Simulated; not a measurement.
**Charge state −2 of S_Cd in CdS (F-43m)**

Aim: the structure, spin and electronic states of S_Cd in CdS (F-43m) with charge −2. The model is a cell of 54 host atoms with 1 Cd taken out and 1 S put in.

Main program and level: unnamed code; plane-wave PAW DFT, r2SCAN; relaxation and single points of a defect supercell at fixed charge in a uniform background.

**1. The starting structure**

The cell holds 54 atoms: 26 Cd and 28 S. Its edges and angles: a = 12.471 Å, b = 12.471 Å, c = 12.471 Å, α = 60.0°, β = 60.0°, γ = 60.0°. It derives from CdS (space group F-43m). Nearest the centre at fractional (0.667, 0.333, 0.667): S47 at 0.00 Å, S40 at 2.55 Å, S22 at 2.55 Å, S28 at 2.55 Å, S24 at 2.55 Å, Cd45 at 4.16 Å, Cd37 at 4.16 Å, Cd51 at 4.16 Å. The cell carries charge −2.

Known beforehand: the electronic dielectric constant, 6.49, and the static one, 10.34, computed on the host (DFPT, PBEsol, on the r2SCAN cell), and a cell off the functional's own equilibrium shifts the ionic part.

The cell's shortest repeat is 12.5 Å.

**2. Relaxing the atoms, r2SCAN**

Each atom starts 0.05 Å or so off its site in a random direction: a symmetric start keeps its symmetry, and would miss off-centre moves and Jahn–Teller distortions. Forces are taken at one point at (¼, ¼, ¼). The cell holds 2 electrons more than the neutral one, with a uniform background that keeps it neutral on the whole.

A first try with fixed occupations did not converge (100 cycles in all, 6.9 s). This run has a Fermi–Dirac width of 0.01 eV.

File qm2.relax_smeared/input.yaml:

```yaml
crystal:
  lattice:
    - [0.0, 8.81802939, 8.81802939]
    - [8.81802939, 0.0, 8.81802939]
    - [8.81802939, 8.81802939, 0.0]
  atoms:
    - { symbol: Cd, position: [0.0, 0.0, 0.0] }
    - { symbol: S, position: [0.25, 0.25, 0.25] }
    - { symbol: Cd, position: [0.0, 0.0, 0.33333333] }
    - { symbol: S, position: [0.25, 0.25, 0.58333333] }
    - { symbol: Cd, position: [0.0, 0.0, 0.66666667] }
    - { symbol: S, position: [0.25, 0.25, 0.91666667] }
    - { symbol: Cd, position: [0.0, 0.33333333, 0.0] }
    - { symbol: S, position: [0.25, 0.58333333, 0.25] }
    - { symbol: Cd, position: [0.0, 0.33333333, 0.33333333] }
    - { symbol: S, position: [0.25, 0.58333333, 0.58333333] }
    - { symbol: Cd, position: [0.0, 0.33333333, 0.66666667] }
    - { symbol: S, position: [0.25, 0.58333333, 0.91666667] }
    - { symbol: Cd, position: [0.0, 0.66666667, 0.0] }
    - { symbol: S, position: [0.25, 0.91666667, 0.25] }
    - { symbol: Cd, position: [0.0, 0.66666667, 0.33333333] }
    - { symbol: S, position: [0.25, 0.91666667, 0.58333333] }
    - { symbol: Cd, position: [0.0, 0.66666667, 0.66666667] }
    - { symbol: S, position: [0.25, 0.91666667, 0.91666667] }
    - { symbol: Cd, position: [0.33333333, 0.0, 0.0] }
    - { symbol: S, position: [0.58333333, 0.25, 0.25] }
    - { symbol: Cd, position: [0.33333333, 0.0, 0.33333333] }
    - { symbol: S, position: [0.58333333, 0.25, 0.58333333] }
    - { symbol: Cd, position: [0.33333333, 0.0, 0.66666667] }
    - { symbol: S, position: [0.58333333, 0.25, 0.91666667] }
    - { symbol: Cd, position: [0.33333333, 0.33333333, 0.0] }
    - { symbol: S, position: [0.58333333, 0.58333333, 0.25] }
    - { symbol: Cd, position: [0.33333333, 0.33333333, 0.33333333] }
    - { symbol: S, position: [0.58333333, 0.58333333, 0.58333333] }
    - { symbol: Cd, position: [0.33333333, 0.33333333, 0.66666667] }
    - { symbol: S, position: [0.58333333, 0.58333333, 0.91666667] }
    - { symbol: Cd, position: [0.33333333, 0.66666667, 0.0] }
    - { symbol: S, position: [0.58333333, 0.91666667, 0.25] }
    - { symbol: Cd, position: [0.33333333, 0.66666667, 0.33333333] }
    - { symbol: S, position: [0.58333333, 0.91666667, 0.58333333] }
    - { symbol: Cd, position: [0.33333333, 0.66666667, 0.66666667] }
    - { symbol: S, position: [0.58333333, 0.91666667, 0.91666667] }
    - { symbol: Cd, position: [0.66666667, 0.0, 0.0] }
    - { symbol: S, position: [0.91666667, 0.25, 0.25] }
    - { symbol: Cd, position: [0.66666667, 0.0, 0.33333333] }
    - { symbol: S, position: [0.91666667, 0.25, 0.58333333] }
    - { symbol: Cd, position: [0.66666667, 0.0, 0.66666667] }
    - { symbol: S, position: [0.91666667, 0.25, 0.91666667] }
    - { symbol: Cd, position: [0.66666667, 0.33333333, 0.0] }
    - { symbol: S, position: [0.91666667, 0.58333333, 0.25] }
    - { symbol: Cd, position: [0.66666667, 0.33333333, 0.33333333] }
    - { symbol: S, position: [0.91666667, 0.58333333, 0.58333333] }
    - { symbol: S, position: [0.66666667, 0.33333333, 0.66666667] }
    - { symbol: S, position: [0.91666667, 0.58333333, 0.91666667] }
    - { symbol: Cd, position: [0.66666667, 0.66666667, 0.0] }
    - { symbol: S, position: [0.91666667, 0.91666667, 0.25] }
    - { symbol: Cd, position: [0.66666667, 0.66666667, 0.33333333] }
    - { symbol: S, position: [0.91666667, 0.91666667, 0.58333333] }
    - { symbol: Cd, position: [0.66666667, 0.66666667, 0.66666667] }
    - { symbol: S, position: [0.91666667, 0.91666667, 0.91666667] }
  host:
    repeats: [3, 3, 3]
    atoms:
      - { symbol: Cd, position: [0.0, 0.0, 0.0] }
      - { symbol: S, position: [0.75, 0.75, 0.75] }
total_charge: -2
basis:
  ecutwfc: 500
  xc_grid: 2
hamiltonian:
  xc: r2scan
  pseudopotentials: { kind: paw, paw: { folder: soft_1 } }
kpoints:
  mp_grid: { grid: [1, 1, 1], shift: [0.25, 0.25, 0.25] }
scf:
  occupations: { method: fermi_dirac, width: 0.01 }
  max_iter: 100
output:
  forces: true
  charged_corrections:
    epsilon: 6.49
    static_epsilon: 10.34
    defect_position: [0.666667, 0.333333, 0.666667]
relax:
  f_tol: 0.02
  max_steps: 80
  random_displacement: { amplitude: 0.05, seed: 2303 }
checkpoint:
  write: "../qm2.relax_smeared.run"
  compress: false
  write_wavefunctions: true
  write_every: 100000
```

Launch:

```sh
$ dft run input.yaml --threads 5 --pin off --max-ram 37683MiB --backend cuda --events-out ev --progress --plain --runs-dir out
```

Numbers of over 12 decimals in the logs are rounded to 6 here.

Output:

```text
[... repeated set-up lines and file paths are left out, and long positions are rounded to six places ...]
Engine: dft, x86_64-unknown-linux-gnu
Pseudopotentials: kind: paw
Pseudopotential: Cd, paw, valence charge 20, recommended cutoff 500 eV (meta_gga), soft_1/Cd.paw
Pseudopotential: S, paw, valence charge 6, recommended cutoff 500 eV (meta_gga), soft_1/S.paw
Functional definition: r2SCAN
  parameter k0 = 0.174
  parameter k1 = 0.065
  parameter a1 = 4.9479
  exchange = r2scan_x(k0 = k0, k1 = k1, a1 = a1)
  correlation = r2scan_c
device memory: the entry about to start is reckoned to put 6.4 GiB on a device that reports 63.4 GiB free
GPU FFT provider: cuFFT
GPU libraries: cuBLAS 13.8.2, cuFFT 12.4.0, cuSOLVER 12.3.4
Crystal: 54 atoms, lattice volume = 1371.338 Å³
Basis set: ecut = 500 eV, 34717 PW (Γ), exchange–correlation on 192×192×192 points (8 copies of the dense FFT grid, shifted against one another)
Bands: 414, of which v1, the nominal top of the filled ones, is band 345 counted from 1 (344 counted from 0)
Symmetry: 1 space group operations
k-points: 1
Non-local potential: Cd, projectors of the file, l = 0: 3, l = 1: 2, l = 2: 2, l = 3: 1
Non-local potential: S, projectors of the file, l = 0: 2, l = 1: 2, l = 2: 1
PAW form: soft (Blöchl's): semilocal exchange-correlation on the pseudo side does not see the compensation charge
PAW frozen core: Cd, regenerated for the run's functional (the file was generated under x = pbe(κ = 0.804, μ = 0.219515), c = pbe(β = 0.066725))
PAW frozen core: S, regenerated for the run's functional (the file was generated under x = pbe(κ = 0.804, μ = 0.219515), c = pbe(β = 0.066725))
PAW one-centre angular grid: Cd, 590 points (default); XC on 160 Gauss nodes
PAW one-centre angular grid: S, 302 points (default); XC on 160 Gauss nodes
Initial density: superposition of atomic densities (chi_scale 0.1, normalization cell, long waves kept (reshape's long-wave potential 0.33 eV rms))
Initial wavefunctions: pseudopotential atomic-orbital guess
GPU buffer pool allocated for 884736 grid points (all kernels)
GPU transforms: local potential: pruned to the plane-wave sphere, on 90×90×90; band sums: pruned to the plane-wave sphere, on 96×96×96
Functional: x = r2scan, c = r2scan; τ floored in thin density (d = 2e-4 eV/Å³)
SCF iter   1: F=—  HF=-240358.305853 eV  |F-HF|=—  |Δ(HF+E_count)|=         —  Δρ=3.13e-2  dr2=3.45e1  dr2_τ=8.05e-1  ethr=3.10e-3  ⟨swp⟩=6.0  Hψ=1505  notcnv=0  defer=29
preconditioner: auto → LDOS  [insulator: Δε(μ)=0.088 eV  Ē_g=11.901 eV  σ=0.010 eV  W_gap=0.98  n_scr=330 (ndim 8)  ℏωp=22.0 eV  f_vac=0.076  D(μ)=4.89/eV (n_scr^D=14)  ε∞_Penn≈4.4  β→1.0]
SCF iter   2: F=—  HF=-240358.942727 eV  |F-HF|=—  |Δ(HF+E_count)|=   6.37e-1  Δρ=2.17e-2  dr2=1.33e1  dr2_τ=5.64e-1  ethr=3.10e-3  ⟨swp⟩=3.0  Hψ=735  notcnv=0  defer=60
SCF iter   3: F=—  HF=-240357.869284 eV  |F-HF|=—  |Δ(HF+E_count)|=    1.07e0  Δρ=1.42e-2  dr2=6.71e0  dr2_τ=9.54e-2  ethr=1.93e-3  ⟨swp⟩=3.0  Hψ=709  notcnv=0  defer=59
SCF iter   4: F=—  HF=-240357.270734 eV  |F-HF|=—  |Δ(HF+E_count)|=   5.99e-1  Δρ=1.11e-2  dr2=4.59e0  dr2_τ=1.27e-1  ethr=9.73e-4  ⟨swp⟩=3.0  Hψ=738  notcnv=0  defer=59
SCF iter   5: F=—  HF=-240356.940803 eV  |F-HF|=—  |Δ(HF+E_count)|=   3.30e-1  Δρ=6.77e-3  dr2=1.49e0  dr2_τ=4.02e-2  ethr=6.66e-4  ⟨swp⟩=3.0  Hψ=373  notcnv=0  defer=59
SCF iter   6: F=—  HF=-240356.835396 eV  |F-HF|=—  |Δ(HF+E_count)|=   1.05e-1  Δρ=5.00e-3  dr2=6.99e-1  dr2_τ=2.58e-3  ethr=2.16e-4  ⟨swp⟩=2.0  Hψ=478  notcnv=0  defer=59
SCF iter   7: F=—  HF=-240356.798611 eV  |F-HF|=—  |Δ(HF+E_count)|=   3.68e-2  Δρ=4.44e-3  dr2=3.98e-1  dr2_τ=9.47e-3  ethr=1.01e-4  ⟨swp⟩=2.0  Hψ=606  notcnv=0  defer=59
SCF iter   8: F=—  HF=-240356.791402 eV  |F-HF|=—  |Δ(HF+E_count)|=   7.21e-3  Δρ=1.89e-3  dr2=1.66e-1  dr2_τ=1.63e-3  ethr=5.77e-5  ⟨swp⟩=2.0  Hψ=356  notcnv=0  defer=59
SCF iter   9: F=—  HF=-240356.794548 eV  |F-HF|=—  |Δ(HF+E_count)|=   3.15e-3  Δρ=1.03e-3  dr2=4.76e-2  dr2_τ=8.57e-4  ethr=2.40e-5  ⟨swp⟩=2.0  Hψ=368  notcnv=0  defer=59
SCF iter  10: F=—  HF=-240356.768773 eV  |F-HF|=—  |Δ(HF+E_count)|=   2.58e-2  Δρ=5.50e-4  dr2=1.39e-2  dr2_τ=7.94e-5  ethr=6.89e-6  ⟨swp⟩=1.0  Hψ=477  notcnv=0  defer=59
SCF iter  11: F=—  HF=-240356.776649 eV  |F-HF|=—  |Δ(HF+E_count)|=   7.88e-3  Δρ=9.14e-4  dr2=1.98e-2  dr2_τ=2.53e-4  ethr=2.02e-6  ⟨swp⟩=2.0  Hψ=597  notcnv=0  defer=59
SCF iter  12: F=—  HF=-240356.782614 eV  |F-HF|=—  |Δ(HF+E_count)|=   5.97e-3  Δρ=3.47e-4  dr2=4.28e-3  dr2_τ=2.88e-5  ethr=2.02e-6  ⟨swp⟩=2.0  Hψ=356  notcnv=0  defer=59
SCF iter  13: F=—  HF=-240356.785898 eV  |F-HF|=—  |Δ(HF+E_count)|=   3.28e-3  Δρ=3.86e-4  dr2=2.50e-3  dr2_τ=4.32e-5  ethr=6.20e-7  ⟨swp⟩=2.0  Hψ=597  notcnv=0  defer=59
SCF iter  14: F=—  HF=-240356.785896 eV  |F-HF|=—  |Δ(HF+E_count)|=   2.34e-6  Δρ=1.66e-4  dr2=8.56e-4  dr2_τ=1.14e-5  ethr=3.62e-7  ⟨swp⟩=2.0  Hψ=596  notcnv=0  defer=59
SCF iter  15: F=—  HF=-240356.785911 eV  |F-HF|=—  |Δ(HF+E_count)|=   1.46e-5  Δρ=2.00e-4  dr2=8.43e-4  dr2_τ=8.43e-6  ethr=1.24e-7  ⟨swp⟩=3.0  Hψ=571  notcnv=0  defer=59
SCF iter  16: F=—  HF=-240356.785902 eV  |F-HF|=—  |Δ(HF+E_count)|=   8.78e-6  Δρ=1.17e-4  dr2=3.28e-4  dr2_τ=2.06e-6  ethr=1.22e-7  ⟨swp⟩=1.0  Hψ=355  notcnv=0  defer=59
SCF iter  17: F=—  HF=-240356.785898 eV  |F-HF|=—  |Δ(HF+E_count)|=   4.05e-6  Δρ=5.26e-5  dr2=1.06e-4  dr2_τ=5.07e-7  ethr=4.76e-8  ⟨swp⟩=1.0  Hψ=355  notcnv=0  defer=59
SCF iter  18: F=—  HF=-240356.785897 eV  |F-HF|=—  |Δ(HF+E_count)|=   1.22e-6  Δρ=5.55e-5  dr2=1.02e-4  dr2_τ=7.68e-7  ethr=1.54e-8  ⟨swp⟩=2.0  Hψ=359  notcnv=0  defer=59
SCF iter  19: F=—  HF=-240356.785895 eV  |F-HF|=—  |Δ(HF+E_count)|=   1.03e-6  Δρ=3.34e-5  dr2=4.74e-5  dr2_τ=2.18e-7  ethr=1.48e-8  ⟨swp⟩=1.0  Hψ=355  notcnv=0  defer=59
SCF iter  20: F=—  HF=-240356.785895 eV  |F-HF|=—  |Δ(HF+E_count)|=   1.99e-7  Δρ=2.65e-5  dr2=2.91e-5  dr2_τ=1.10e-7  ethr=6.87e-9  ⟨swp⟩=1.0  Hψ=355  notcnv=0  defer=59
SCF iter  21: F=—  HF=-240356.785894 eV  |F-HF|=—  |Δ(HF+E_count)|=   1.00e-6  Δρ=3.52e-5  dr2=3.50e-5  dr2_τ=3.03e-7  ethr=4.22e-9  ⟨swp⟩=2.0  Hψ=597  notcnv=0  defer=59
SCF iter  22: F=—  HF=-240356.785894 eV  |F-HF|=—  |Δ(HF+E_count)|=   5.10e-7  Δρ=2.66e-5  dr2=2.14e-5  dr2_τ=1.24e-7  ethr=4.22e-9  ⟨swp⟩=1.0  Hψ=355  notcnv=0  defer=59
SCF iter  23: F=—  HF=-240356.785893 eV  |F-HF|=—  |Δ(HF+E_count)|=   6.49e-7  Δρ=2.00e-5  dr2=1.22e-5  dr2_τ=1.08e-7  ethr=3.10e-9  ⟨swp⟩=2.0  Hψ=358  notcnv=0  defer=59
SCF iter  24: F=-240356.785887 eV  HF=-240356.785892 eV  |F-HF|=4.99e-6  |Δ(HF+E_count)|=   8.11e-7  Δρ=1.52e-5  dr2=6.91e-6  dr2_τ=3.38e-8  ethr=1.45e-9  ⟨swp⟩=3.0  Hψ=1006  notcnv=0
[...]
relax step  16: F+E_penalty+E_count = -240360.71606584 eV  Δ(F+E_penalty+E_count) = -4.611e-2 eV  max|allowed force component| = 1.308e-1 eV/Å  Δτ_max = 0.1951 Å  (6 SCF iters, dr2 threshold 2.95e-5 eV, accepted)
relax step  17: F+E_penalty+E_count = -240360.74197859 eV  Δ(F+E_penalty+E_count) = -2.591e-2 eV  max|allowed force component| = 1.488e-1 eV/Å  Δτ_max = 0.1989 Å  (7 SCF iters, dr2 threshold 9.93e-6 eV, accepted)
relax step  18: F+E_penalty+E_count = -240360.76364060 eV  Δ(F+E_penalty+E_count) = -2.166e-2 eV  max|allowed force component| = 1.680e-1 eV/Å  Δτ_max = 0.0782 Å  (6 SCF iters, dr2 threshold 1.28e-5 eV, accepted)
relax step  19: F+E_penalty+E_count = -240360.79907999 eV  Δ(F+E_penalty+E_count) = -3.544e-2 eV  max|allowed force component| = 1.042e-1 eV/Å  Δτ_max = 0.2000 Å  (6 SCF iters, dr2 threshold 2.82e-5 eV, accepted)
relax step  20: F+E_penalty+E_count = -240360.78056941 eV  Δ(F+E_penalty+E_count) = +1.851e-2 eV  max|allowed force component| = 2.498e-1 eV/Å  Δτ_max = 0.0763 Å  (7 SCF iters, dr2 threshold 4.18e-6 eV, rejected (line search))
SCF iter   1: F=—  HF=-240360.126780 eV  |F-HF|=—  |Δ(HF+E_count)|=         —  Δρ=2.21e-3  dr2=4.46e-2  dr2_τ=1.22e0  ethr=5.36e-5  ⟨swp⟩=7.0  Hψ=1340  notcnv=0  defer=60
SCF iter   2: F=—  HF=-240360.787688 eV  |F-HF|=—  |Δ(HF+E_count)|=   6.61e-1  Δρ=1.04e-3  dr2=8.73e-3  dr2_τ=1.01e-3  ethr=6.47e-6  ⟨swp⟩=3.0  Hψ=841  notcnv=0  defer=60
SCF iter   3: F=—  HF=-240360.798051 eV  |F-HF|=—  |Δ(HF+E_count)|=   1.04e-2  Δρ=5.85e-4  dr2=3.17e-3  dr2_τ=2.03e-4  ethr=1.26e-6  ⟨swp⟩=2.0  Hψ=687  notcnv=0  defer=60
SCF iter   4: F=—  HF=-240360.806448 eV  |F-HF|=—  |Δ(HF+E_count)|=   8.40e-3  Δρ=7.86e-5  dr2=1.06e-4  dr2_τ=8.66e-6  ethr=4.59e-7  ⟨swp⟩=2.0  Hψ=687  notcnv=0  defer=60
SCF iter   5: F=—  HF=-240360.808183 eV  |F-HF|=—  |Δ(HF+E_count)|=   1.73e-3  Δρ=3.32e-5  dr2=1.76e-5  dr2_τ=6.87e-7  ethr=1.54e-8  ⟨swp⟩=2.0  Hψ=685  notcnv=0  defer=60
SCF iter   6: F=—  HF=-240360.808188 eV  |F-HF|=—  |Δ(HF+E_count)|=   5.12e-6  Δρ=1.07e-5  dr2=1.68e-6  dr2_τ=9.73e-8  ethr=2.55e-9  ⟨swp⟩=2.0  Hψ=685  notcnv=0  defer=60
SCF iter   7: F=—  HF=-240360.808188 eV  |F-HF|=—  |Δ(HF+E_count)|=   4.83e-7  Δρ=3.20e-6  dr2=1.69e-7  dr2_τ=6.83e-9  ethr=2.44e-10  ⟨swp⟩=2.0  Hψ=685  notcnv=0  defer=60
SCF iter   8: F=-240360.808188 eV  HF=-240360.808189 eV  |F-HF|=1.23e-8  |Δ(HF+E_count)|=   5.40e-8  Δρ=1.23e-6  dr2=2.44e-8  dr2_τ=1.69e-9  ethr=1.45e-11  ⟨swp⟩=4.0  Hψ=1337  notcnv=0
SCF 21 converged in 8 iterations: F = -240360.808188 eV  dr2 = 2.44e-8
relax step  21: F+E_penalty+E_count = -240360.80818849 eV  Δ(F+E_penalty+E_count) = -9.109e-3 eV  max|allowed force component| = 1.680e-2 eV/Å  Δτ_max = 0.0295 Å  (8 SCF iters, accepted)
NSCF: frozen V_eff on 1 k-points
the band table was solved once a step of the walk had ended and its energy, with any forces and stress, was formed, with the checks that follow a solve (2102 applications of the Hamiltonian). They found nothing against the state; [...]
iter 1 solved again at ethr=3.56e-12 eV; its pass at ethr=3.10e-3 eV (dr2=2.46e-8 eV) is discarded
SCF iter   1: F=—  HF=-240360.808188 eV  |F-HF|=—  |Δ(HF+E_count)|=         —  Δρ=1.23e-6  dr2=2.44e-8  dr2_τ=1.70e-9  ethr=3.56e-12  ⟨swp⟩=2.0  Hψ=1497  notcnv=0
SCF iter   2: F=-240360.808188 eV  HF=-240360.808188 eV  |F-HF|=1.75e-9  |Δ(HF+E_count)|=   2.27e-9  Δρ=4.57e-7  dr2=4.53e-9  dr2_τ=2.18e-10  ethr=3.53e-12  ⟨swp⟩=4.0  Hψ=1096  notcnv=0
SCF 22 converged in 2 iterations: F = -240360.808188 eV  dr2 = 4.53e-9
NSCF: frozen V_eff on 1 k-points
the band table was solved once a step of the walk had ended and its energy, with any forces and stress, was formed, with the checks that follow a solve (1644 applications of the Hamiltonian). They found nothing against the state; [...]
SCF converged after 2 iterations
Free energy (F): -240360.808188 eV
Harris-Foulkes:  -240360.808188 eV  (|F-HF|=1.75e-9)
Internal energy: -240360.808188 eV  (E = F + TS)
E sigma→0 (E₀):  -240360.808188 eV
Fermi energy:    7.537611 eV
--- Per-component energies (eV) ---
  E_band       = -14150.586710
  E_kinetic    = 14424.259091
  E_local      = -107915.259721  (includes V_loc(G=0)·N_el)
  E_nonlocal   = 4125.650461
  E_hartree    = 49102.615748
  E_xc         = -6226.882579
  E_vxc        = -8143.594410  (∫ρ·V_xc dr)
  E_paw        = -124449.407538  (= ΣΔE_a)
  E_vpaw       = -15352.795794  (= ΣTr[D̂ρ^β])
  E_aug_tail   = 0.000310  (compensation charges beyond the density's cutoff)
  E_vtau       = 505.919648  (kinetic-family band-sum trace: ∫τ·v_τ [+ j·A + Jᵃ·Aᵃ] dr)
  E_ewald      = -69404.026609
  E_core_change = -17.757351  (= ΣΔE_core)
  E_smearing   = -0.000000  (= −TS)
  E_closure    = -0.000000  (closes the sum)
  E_deformation_potential = -24.717523  (in the stress; not in F)
  Σ components = -240360.808188   (vs F -240360.808188, Δ=0.00e0)
--- Forces (eV/Å), atoms counted from 1 ---
  atom   1  Cd    -0.00017291    -0.00547109    -0.00389202
  atom   2  S      0.00561429    -0.00771443    -0.00142440
  [... 19 atoms left out ...]
  atom  22  S     -0.00227496    -0.00220914     0.00073516
  [... 1 atom left out ...]
  atom  24  S      0.00818224    -0.00531784     0.00653569
  atom  25  Cd    -0.00170084     0.00704943     0.00672028
  [... 2 atoms left out ...]
  atom  28  S     -0.00070673     0.00022216    -0.00503233
  [... 8 atoms left out ...]
  atom  37  Cd    -0.00601180     0.00656572     0.00275892
  [... 2 atoms left out ...]
  atom  40  S      0.00260830    -0.00206308     0.00210840
  atom  41  Cd    -0.00334754    -0.00141364     0.00373334
  [... 1 atom left out ...]
  atom  43  Cd    -0.00817919    -0.00595559    -0.00009657
  [... 3 atoms left out ...]
  atom  47  S      0.00648313     0.01312412     0.01419845
  [... 5 atoms left out ...]
  atom  53  Cd    -0.01213431    -0.00471358    -0.01340296
  [... 1 atom left out ...]
  max |Σ_I F_I| component: 1.91e-3 eV/Å
--- Charged-cell corrections in eV (Makov–Payne, q = -2.000 e, ε = 10.340) ---
  F (periodic)     = -240360.808188  (uncorrected; the corrections below are reported, never added to it)
  E_corr1          = +0.724079  (monopole, q²α_M/2εL)
  F Makov-Payne    = -240360.084109  (F + E_corr1; no measured alignment; for a localised charge, not one spread in a band: unchecked)
  no potential alignment in this run, which stands beside a crystal: run the host's input off dft write-host-input, and read the two finished runs by dft place-levels (neither reads a slab, a wire or a sheet, whose cell leaves a vacuum)
--- Band table (eV) ---
  k-point 0: bands = ["-98.0628", "-98.0569", "-98.0530", "-98.0486", [... 406 left out ...] "13.7709", "13.7964", "13.8335", "13.8652"]
--- Relaxed structure (21 steps of the walk, 20 accepted, 0 SCFs on fresh bases) ---
  F+E_penalty+E_count = -240360.80818849 eV   max|allowed force component| = 1.680e-2 eV/Å
  atoms:
    - { symbol: Cd, position: [0.001359, -0.003280, -0.002311] }
    - { symbol: S, position: [0.257572, 0.235255, 0.254485] }
    [... 19 atoms left out ...]
    - { symbol: S, position: [0.588544, 0.253330, 0.592956] }
    [... 1 atom left out ...]
    - { symbol: S, position: [0.586747, 0.250188, 0.904693] }
    - { symbol: Cd, position: [0.344289, 0.316280, 0.003037] }
    [... 2 atoms left out ...]
    - { symbol: S, position: [0.500151, 0.695788, 0.571244] }
    [... 8 atoms left out ...]
    - { symbol: Cd, position: [0.659847, 0.007747, 0.000399] }
    [... 2 atoms left out ...]
    - { symbol: S, position: [0.899099, 0.267449, 0.582233] }
    - { symbol: Cd, position: [0.660603, 0.010735, 0.665863] }
    [... 1 atom left out ...]
    - { symbol: Cd, position: [0.664991, 0.319783, -0.000646] }
    [... 3 atoms left out ...]
    - { symbol: S, position: [0.662659, 0.508409, 0.580495] }
    [... 5 atoms left out ...]
    - { symbol: Cd, position: [0.678027, 0.651340, 0.667315] }
    [... 1 atom left out ...]
```

The job ended after 30 s (1 × NVIDIA H100 80GB HBM3 with 5 threads of AMD EPYC 7R13 (Zen 3), shared host; peak memory 2.4 GiB).

The steps of the relaxation:

| step | energy less that of the first step (eV) | largest force component (eV/Å) |
| --- | --- | --- |
| 1 | 0.0000 | 2.0837 |
| 2 | -1.2197 | 2.9450 |
| 3 | -2.0009 | 2.1091 |
| 4 | -2.5448 | 0.9929 |
| 5 | -2.8389 | 1.1837 |
| 6 | -3.1360 | 0.4521 |
| 7 | -3.3170 | 0.5099 |
| 8 | -3.4876 | 0.3197 |
| 9 | -3.6568 | 0.2208 |
| 10 | -3.7494 | 0.4413 |
| 11 | -3.8098 | 0.1039 |
| 12 | -3.8184 | 0.0682 |
| 13 | -3.8262 | 0.0672 |
| 14 | -3.8467 | 0.1013 |
| 15 | -3.8841 | 0.1718 |
| 16 | -3.9302 | 0.1308 |
| 17 | -3.9561 | 0.1488 |
| 18 | -3.9778 | 0.1680 |
| 19 | -4.0132 | 0.1042 |
| 20 | -3.9947 | 0.2498 |
| 21 | -4.0223 | 0.0168 |

Relaxation step 20 was tried and not accepted.

The atoms that moved most (Å, from the sites as typed, ahead of the random displacement, the mean shift of all atoms taken out):

| atom | dx | dy | dz | length |
| --- | --- | --- | --- | --- |
| S47 | 0.784 | -0.793 | 1.515 | 1.881 |
| S28 | 0.885 | -0.838 | 0.265 | 1.247 |
| Cd35 | 0.193 | -0.214 | -0.414 | 0.505 |
| Cd5 | 0.198 | -0.203 | 0.051 | 0.288 |
| Cd51 | -0.141 | 0.171 | -0.050 | 0.227 |
| S40 | 0.144 | -0.163 | 0.006 | 0.217 |
| S16 | 0.136 | -0.121 | -0.111 | 0.213 |
| Cd21 | -0.075 | 0.179 | -0.068 | 0.205 |

The largest force component ends at 0.0168 eV/Å, within the tolerance of 0.02 eV/Å. The energy fell by 4.02 eV, counted from the randomly displaced start.

Neighbours of S47 at the end:

| atom | distance (Å) |
| --- | --- |
| S28 | 2.193 |
| Cd51 | 2.577 |
| Cd53 | 2.620 |
| S40 | 2.977 |
| S22 | 3.647 |
| S24 | 3.717 |
| S46 | 3.827 |
| S44 | 3.840 |
| Cd35 | 3.848 |

Among the atoms that came to bonding distance: S28–S47 2.19 Å (from 2.55).

(Part 1 of 2 ends here.)

[Logs are printed without paths, hosts, clocks, repeated set-up lines and the standing remarks that a program may print on its own settings, such as how far it seeks lower states.]

[Hosts, paths, dates, database ids (printed as entryN), source tags and the programs' standing remarks are cut or masked in the printed files.]

[A defect's name tells the site on which it was built; relaxed atoms can leave that site.]

[For some hosts the program warned that the k-mesh of the response run may be too coarse for force constants and the static dielectric constant; such warnings are not shown here.]
